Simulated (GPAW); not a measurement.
# Cost against accuracy in the optics of SrCl2, part 2 of 2

Aim: to see which settings the spectrum of SrCl2 depends on, and what each costs.

GPAW 26.7.0; DFT, LDA, plane-wave PAW (GPAW data sets), scalar-relativistic, RPA, optical limit.

So far, electronic dielectric constant ε∞, mean over x, y and z (by symmetry where fewer were run): step 4 (dielectric function, RPA) 2.88.

### 7. Long-range kernel, α = 0.2 with scissors of 0.5 eV

A model kernel that shifts strength to the edge, as excitons do.

This step: DFT, LDA, plane-wave PAW (GPAW data sets), scalar-relativistic, linear-response TDDFT with the long-range kernel, α = 0.2, optical limit (GPAW 26.7.0).

df.py reads:

```python
from gpaw.response.df import DielectricFunction

df = DielectricFunction('full.gpw', frequencies={'type': 'nonlinear', 'domega0': 0.03, 'omega2': 8},
                        ecut=30,
                        eta=0.2,
                        nbands=53,
                        eshift=0.5,
                        txt='df.txt')
for direction in ['x']:
    df.get_dielectric_function(xc='LR0.2', direction=direction, filename=f'df_{direction}.csv')
```

Run with:

```
$ OMP_NUM_THREADS=1 python df.py
```

What it wrote:

```text
Using integrator: PointIntegrator
NonLinearFrequencyDescriptor(from 0.000 to 65.392 eV, 498 points)
Nonperiodic BCs:  [False False False]
Using integrator: PointIntegrator
NonLinearFrequencyDescriptor(from 0.000 to 65.392 eV, 498 points)
Nonperiodic BCs:  [False False False]

Calculating chi0 body with:
    Ground state adapter containing:
    Number of spins: 1
    Number of kpoints: 4096
    Number of irreducible kpoints: 145
    Number of completely occupied states: 12
    Number of partially occupied states: 12

    Linear response parametrization:
    q_c: [0.0, 0.0, 0.0]
[...]
Calculating chi0 optical extensions with:
    Ground state adapter containing:
    Number of spins: 1
    Number of kpoints: 4096
    Number of irreducible kpoints: 145
    Number of completely occupied states: 12
    Number of partially occupied states: 12

    Linear response parametrization:
    Number of frequency points: 498
    Planewave cutoff: 30.0
    Number of bands: 53
    Number of planewaves: 27
    Broadening (eta): 0.2
Integrating chi0 head and wings.

Symmetries of q_c:
    Direct symmetries (Uq -> q): 48
    Indirect symmetries (TUq -> q): 0
In total 48 allowed symmetries.

145 groups of equivalent kpoints. 96.4599609375% reduction.

Integral kind: spectral function wings
```

The job ended after 61 s (1 thread of Arm Neoverse V2, shared host; peak memory 0.26 GiB).

Numbers from this step:

```
electronic dielectric constant ε∞, mean over x, y and z (by symmetry where fewer were run) : 2.845
main peak of Im epsilon, first axis                                                        : 7.921 eV
```

The runs together. Im ε against photon energy; read off at these points:

```
photon energy (eV)  base run  long-range kernel, α = 0.2 with scissors of 0.5 eV
              0.00         0                                                   0
              0.50   0.00463                                             0.00410
              1.00   0.00949                                             0.00838
              1.50    0.0149                                              0.0131
              2.00    0.0211                                              0.0184
              2.50    0.0288                                              0.0248
              3.00    0.0387                                              0.0327
              3.50    0.0525                                              0.0433
              4.00    0.0735                                              0.0581
              4.50     0.110                                              0.0809
              5.00     0.204                                               0.122
              5.50     0.576                                               0.226
              6.00      1.17                                               0.646
              6.50      1.83                                                1.32
              7.00      3.44                                                2.09
              7.50      4.88                                                3.94
              7.91      4.25                                                5.28
              8.00      4.10                                                5.21
              8.50      3.18                                                4.19
              9.00      2.72                                                3.16
              9.50      2.90                                                2.74
             10.00      2.33                                                2.89
             10.50      1.64                                                2.28
             11.00      1.56                                                1.62
             11.50      1.60                                                1.55
             12.00      1.42                                                1.59
             12.50      1.49                                                1.42
             13.00      1.40                                                1.49
             13.50      1.09                                                1.39
             14.00      1.10                                                1.09
             14.50      1.10                                                1.11
             15.00      1.19                                                1.11
             15.50      1.05                                                1.19
             16.00      1.27                                                1.06
             16.50      1.19                                                1.27
             17.00     0.861                                                1.18
             17.50     0.875                                               0.854
             18.00     0.952                                               0.877
             18.50     0.874                                               0.953
             19.00     0.760                                               0.869
             19.50     0.722                                               0.756
```

ε∞ goes from 2.88 to 2.84 and the main peak goes from 7.47 to 7.92 eV, at about the same cost with the bands' step included (this step alone took 61 s, against 60 s). Kernel and scissors change together here, so their effects are mixed.

### 8. Runs side by side

Times include the step that made the bands; memory is that of the last step alone.

Times are for 1 thread of Arm Neoverse V2, shared host. Results by setting:

```
no.                                                 run  electronic dielectric constant ε∞, mean over x, y and z (by symmetry where fewer were run)  main peak of Im epsilon, first axis (eV)     time  memory (GiB)
  1                            dielectric function, RPA                                                                                       2.876                                     7.468  7.9 min          0.26
  2              bootstrap kernel with scissors of 1 eV                                                                                       3.320                                     7.837  7.9 min          0.26
  3                                         ALDA kernel                                                                                       3.020                                     7.440  7.9 min          0.49
  4  long-range kernel, α = 0.2 with scissors of 0.5 eV                                                                                       2.845                                     7.921  7.9 min          0.26
```

### 9. What came out

- electronic dielectric constant ε∞, mean over x, y and z (by symmetry where fewer were run) (RPA): 2.88
- main peak of Im epsilon, first axis: 7.47 eV

ε∞ moves most in “bootstrap kernel with scissors of 1 eV” (+15 %), “ALDA kernel” (+5 %) and “long-range kernel, α = 0.2 with scissors of 0.5 eV” (-1 %). On the mesh the gap is 4.88 eV and the least direct gap 5.17 eV, so on this mesh the band edges lie at different points. Across the runs of step 8 the electronic dielectric constant ε∞, mean over x, y and z (by symmetry where fewer were run) runs from 2.84 (long-range kernel, α = 0.2 with scissors of 0.5 eV) to 3.32 (bootstrap kernel with scissors of 1 eV). In the base spectrum excitons and phonon-assisted transitions are missing; LDA gaps are as a rule too small, which pulls the onset down and ε∞ up. Long-range and bootstrap kernels model the attraction of electron and hole only roughly. The sum runs over mesh points, so small or evenly spaced maxima can still be ripples of the mesh.

[Machine, clock and banner lines and Python warnings are left out of the logs.]

[Logs are printed without paths, hosts, clocks, repeated set-up lines and the standing remarks that a program may print on its own settings, such as how far it seeks lower states.]

[Hosts, paths, dates, database ids (printed as entryN), source tags and the programs' standing remarks are cut or masked in the printed files.]
